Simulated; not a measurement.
Computed results, one entry a study.

```
! title: SrO (Fm-3m): lattice thermal conductivity
! method: DFT r2SCAN, scalar-relativistic, plane waves, PAW; PAW set soft_1
! program: unnamed code
! settings of one run: cutoff 500 eV, 6×6×6 k-mesh, fixed occupations, search for lower states off, third order supercell 3×3×3, pair cutoff 4.619 Å, distances inside cutoff 3, atoms in the supercell 54, q-mesh of the transport sums 21×21×21, isotopes natural, dipole term asked on, 6×6×6 q-mesh, PAW set soft 1
! notes: The database entry behind the starting cell differs from later determinations by our own check (about 0.5 % short). The program’s warnings: rigid motions undeclared. A measured thermal conductivity near room temperature is 12 W/m/K (arXiv:1611.05714); the calculated 15.3 W/m/K differs by +28 %. Four-phonon, defect and boundary scattering, which are left out, would lower the calculated value; thermal expansion is left out too. The conductivities include the coherence part between close branches; the shares for grains, isotopes, branches and paths are of the relaxation-time populations alone. [rest of the remark cut]
! highest frequency: 470.4 cm⁻¹
! Debye temperature from the second moment: 454 K
! κ at 300 K (relaxation time): 15.08 W/m/K
! κ at 300 K (full solution): 15.3 W/m/K
! mean free path at half of κ: 113 nm
! share of κ above the three lowest branches: 0.048
CELL_PARAMETERS angstrom
0.00000 2.58011 2.58011
2.58011 0.00000 2.58011
2.58011 2.58011 0.00000
ATOMIC_POSITIONS crystal
Sr 0.50000 0.50000 0.50000
O 0.00000 0.00000 0.00000
```

```
! title: Heat carried by phonons in CaF2 (Fluorite, Fm-3m)
! method: DFT r2SCAN, scalar-relativistic, plane waves, PAW; PAW set soft_1
! program: unnamed code
! settings of one run: cutoff 500 eV, 6×6×6 k-mesh, fixed occupations, search for lower states off, third order supercell 3×3×3, pair cutoff 4.611 Å, distances inside cutoff 4, atoms in the supercell 81, q-mesh of the transport sums 19×19×19, isotopes natural, dipole term asked on, 6×6×6 q-mesh, PAW set soft 1
! notes: The program’s warnings: phonon interpolation lacks quadrupole term and rigid motions undeclared. A measured thermal conductivity near room temperature is 9.76 W/m/K (arXiv:1611.05481); the calculated 12.1 W/m/K differs by +24 %. Four-phonon, defect and boundary scattering, which are left out, would lower the calculated value; thermal expansion is left out too. The conductivities include the coherence part between close branches; the shares for grains, isotopes, branches and paths are of the relaxation-time populations alone. Cubic couplings among atoms farther apart than the pair cutoff are dropped, and neither the cutoff nor the q-mesh was shown to be converged here.
! highest frequency: 475.6 cm⁻¹
! Debye temperature from the second moment: 506 K
! κ at 300 K (relaxation time): 12.14 W/m/K
! mean free path at half of κ: 8.67 nm
! share of κ above the three lowest branches: 0.279
CELL_PARAMETERS angstrom
0.00000 2.72024 2.72024
2.72024 0.00000 2.72024
2.72024 2.72024 0.00000
ATOMIC_POSITIONS crystal
Ca 0.00000 0.00000 0.00000
F 0.25000 0.25000 0.25000
F 0.75000 0.75000 0.75000
```

```
! title: GaN (P6_3mc): lattice thermal conductivity
! method: DFT LDA, scalar-relativistic, plane waves, PAW; PAW set soft_1
! program: unnamed code
! settings of one run: cutoff 420 eV, 9×9×6 k-mesh, fixed occupations, search for lower states off, third order supercell 3×3×2, pair cutoff 3.354 Å, distances inside cutoff 2, atoms in the supercell 72, q-mesh of the transport sums 19×19×9, isotopes natural, dipole term asked on, 3×3×2 supercell, PAW set soft 1
! notes: The database entry behind the starting cell differs from later determinations by our own check (about 0.3 % short, ideal inner coordinate). The program’s warnings: phonon interpolation lacks quadrupole term and rigid motions undeclared. The first rung (72 atoms, cutoff 2.08 Å) gave 302 W/(m K) by relaxation time for 0.40 times the cost of the last; short cutoffs miss scattering channels and can err either way, and the meshes changed too. A measured thermal conductivity near room temperature is 210 W/m/K (arXiv:1611.05714); the calculated 274 W/m/K differs by +30 %. Four-phonon, defect and boundary scattering, which are left out, would lower the calculated value; [rest of the remark cut]
! highest frequency: 735.6 cm⁻¹
! Debye temperature from the second moment: 884 K
! κ at 300 K (relaxation time): 257.6 W/m/K
! κ at 300 K (full solution): 274 W/m/K
! mean free path at half of κ: 352 nm
! share of κ above the three lowest branches: 0.3
CELL_PARAMETERS angstrom
3.15165 0.00000 0.00000
-1.57582 2.72941 0.00000
0.00000 0.00000 5.13830
ATOMIC_POSITIONS crystal
Ga 0.33333 0.66667 0.99930
Ga 0.66667 0.33333 0.49930
N 0.33333 0.66667 0.37570
N 0.66667 0.33333 0.87570
```

```
! title: Phonon transport in CeO2 (Fm-3m)
! method: DFT PBEsol, scalar-relativistic, plane waves, PAW; PAW set soft_1
! program: unnamed code
! settings of one run: cutoff 420 eV, 12×12×12 k-mesh, fixed occupations, search for lower states off, third order supercell 3×3×3, pair cutoff 4.825 Å, distances inside cutoff 5, atoms in the supercell 81, q-mesh of the transport sums 19×19×19, isotopes natural, dipole term asked on, 6×6×6 q-mesh, PAW set soft 1
! notes: The program’s warnings: phonon interpolation lacks quadrupole term and rigid motions undeclared. A measured thermal conductivity near room temperature is 10.8 W/m/K (arXiv:1611.05481); the calculated 13.3 W/m/K differs by +23 %. Four-phonon, defect and boundary scattering, which are left out, would lower the calculated value; thermal expansion is left out too. The conductivities include the coherence part between close branches; the shares for grains, isotopes, branches and paths are of the relaxation-time populations alone. Cubic couplings among atoms farther apart than the pair cutoff are dropped, and neither the cutoff nor the q-mesh was shown to be converged here.
! highest frequency: 571.3 cm⁻¹
! Debye temperature from the second moment: 611 K
! κ at 300 K (relaxation time): 13.28 W/m/K
! mean free path at half of κ: 10.1 nm
! share of κ above the three lowest branches: 0.3
CELL_PARAMETERS angstrom
0.00000 2.69929 2.69929
2.69929 0.00000 2.69929
2.69929 2.69929 0.00000
ATOMIC_POSITIONS crystal
Ce 0.00000 0.00000 0.00000
O 0.25000 0.25000 0.25000
O 0.75000 0.75000 0.75000
```

```
! title: Heat carried by phonons in CdS (Greenockite, P6_3mc)
! method: DFT LDA, scalar-relativistic, plane waves, PAW; PAW set soft_1
! program: unnamed code
! settings of one run: cutoff 420 eV, 9×9×4 k-mesh, fixed occupations, search for lower states off, third order supercell 3×3×2, pair cutoff 4.928 Å, distances inside cutoff 4, atoms in the supercell 72, q-mesh of the transport sums 15×15×7, isotopes natural, dipole term asked on, 3×3×2 supercell, PAW set soft 1
! cost: 4 runs, 14 min in all on 1 × NVIDIA GB200 with 18 threads of Arm Neoverse V2, shared host (the runs of this entry)
! notes: The database entry behind the starting cell differs from later determinations by our own check (about 0.35 % long). The program’s warnings: phonon interpolation lacks quadrupole term and rigid motions undeclared. A measured thermal conductivity near room temperature is 16 W/m/K (arXiv:1611.05714); the calculated 17.6 W/m/K differs by +10 %. Part of this agreement may be a cancellation, since four-phonon scattering and the shift of frequencies with temperature are both left out. The conductivities include the coherence part between close branches; the shares for grains, isotopes, branches and paths are of the relaxation-time populations alone. [rest of the remark cut]
! highest frequency: 309.1 cm⁻¹
! Debye temperature from the second moment: 388 K
! κ at 300 K (relaxation time): 15.52 W/m/K
! κ at 300 K (full solution): 17.55 W/m/K
! mean free path at half of κ: 91.5 nm
! share of κ above the three lowest branches: 0.288
CELL_PARAMETERS angstrom
4.07384 0.00000 0.00000
-2.03692 3.52805 0.00000
0.00000 0.00000 6.63876
ATOMIC_POSITIONS crystal
Cd 0.33333 0.66667 0.99946
Cd 0.66667 0.33333 0.49946
S 0.33333 0.66667 0.37554
S 0.66667 0.33333 0.87554
```

```
! title: Phonon transport in CaO (Lime, Fm-3m)
! method: DFT r2SCAN, scalar-relativistic, plane waves, PAW; PAW set soft_1
! program: unnamed code
! settings of one run: cutoff 500 eV, 12×12×12 k-mesh, fixed occupations, search for lower states off, third order supercell 3×3×3, pair cutoff 4.303 Å, distances inside cutoff 3, atoms in the supercell 54, q-mesh of the transport sums 23×23×23, isotopes natural, dipole term asked on, 6×6×6 q-mesh, PAW set soft 1
! cost: 4 runs, 14 min in all on 1 × NVIDIA GB200 with 18 threads of Arm Neoverse V2, shared host (the runs of this entry)
! notes: The program’s warnings: rigid motions undeclared. A measured thermal conductivity near room temperature is 27 W/m/K (arXiv:1611.05714); the calculated 30.1 W/m/K differs by +12 %. Four-phonon, defect and boundary scattering, which are left out, would lower the calculated value; thermal expansion is left out too. The conductivities include the coherence part between close branches; the shares for grains, isotopes, branches and paths are of the relaxation-time populations alone. Cubic couplings among atoms farther apart than the pair cutoff are dropped, and neither the cutoff nor the q-mesh was shown to be converged here.
! highest frequency: 566.2 cm⁻¹
! Debye temperature from the second moment: 577 K
! κ at 300 K (relaxation time): 30.11 W/m/K
! mean free path at half of κ: 32.8 nm
! share of κ above the three lowest branches: 0.084
CELL_PARAMETERS angstrom
0.00000 2.39772 2.39772
2.39772 0.00000 2.39772
2.39772 2.39772 0.00000
ATOMIC_POSITIONS crystal
Ca 0.00000 0.00000 0.00000
O 0.50000 0.50000 0.50000
```

Wall times in the study that this comes from, which may hold more runs than are used here, all on 1 × NVIDIA GB200 (shared by up to 2 runs) with 18 threads of Arm Neoverse V2, shared host:

| run | level | formula | atoms | k-mesh | cutoff | q-mesh | supercell | third-order supercell | dense mesh | runs | wall time |
| --- | --- | --- | --- | --- | --- | --- | --- | --- | --- | --- | --- |
| SCF | PBEsol | CeO2 | 3 | 6×6×6 | 420 eV | – | – | – | – | 1 | 1.8 s |
| cell relaxation | PBEsol | CeO2 | 3 | 10×10×10 to 12×12×12 | 420 eV | – | – | – | – | 2 | 6.6 to 6.9 s each |
| finite-displacement phonons and thermal conductivity | PBEsol | CeO2 | 3 in the unit cell | 12×12×12 | 420 eV | 6×6×6 | – | 3×3×3 | 19×19×19 | 1 | 18 min |
| SCF | LDA | GaN | 4 | 6×6×4 | 420 eV | – | – | – | – | 1 | 0.78 s |
| cell relaxation | LDA | GaN | 4 | 12×12×6 | 420 eV | – | – | – | – | 2 | 1.5 to 4.1 s each |
| finite-displacement phonons and thermal conductivity (altered settings) | LDA | GaN | 4 in the unit cell | 9×9×6 | 420 eV | – | 3×3×2 | 3×3×2 | 13×13×7 | 1 | 4.4 min |
| finite-displacement phonons and thermal conductivity | LDA | GaN | 4 in the unit cell | 9×9×6 | 420 eV | – | 3×3×2 | 3×3×2 | 19×19×9 | 1 | 11 min |
| SCF | r2SCAN | CaF2 | 3 | 6×6×6 | 500 eV | – | – | – | – | 1 | 1 s |
| cell relaxation | r2SCAN | CaF2 | 3 | 8×8×8 to 9×9×9 | 500 eV | – | – | – | – | 2 | 2 to 2.6 s each |
| finite-displacement phonons and thermal conductivity | r2SCAN | CaF2 | 3 in the unit cell | 6×6×6 | 500 eV | 6×6×6 | – | 3×3×3 | 19×19×19 | 1 | 13 min |
| SCF | r2SCAN | SrO | 2 | 6×6×6 | 500 eV | – | – | – | – | 1 | 0.85 s |
| cell relaxation | r2SCAN | SrO | 2 | 8×8×8 to 9×9×9 | 500 eV | – | – | – | – | 2 | 2.5 to 2.6 s each |
| finite-displacement phonons and thermal conductivity | r2SCAN | SrO | 2 in the unit cell | 6×6×6 | 500 eV | 6×6×6 | – | 3×3×3 | 21×21×21 | 1 | 11 min |

[Logs are printed without paths, hosts, clocks, repeated set-up lines and the standing remarks that a program may print on its own settings, such as how far it seeks lower states.]

[Hosts, paths, dates, database ids (printed as entryN), source tags and the programs' standing remarks are cut or masked in the printed files.]

[A step with changed settings may run another functional than the one named; its input shows which.]
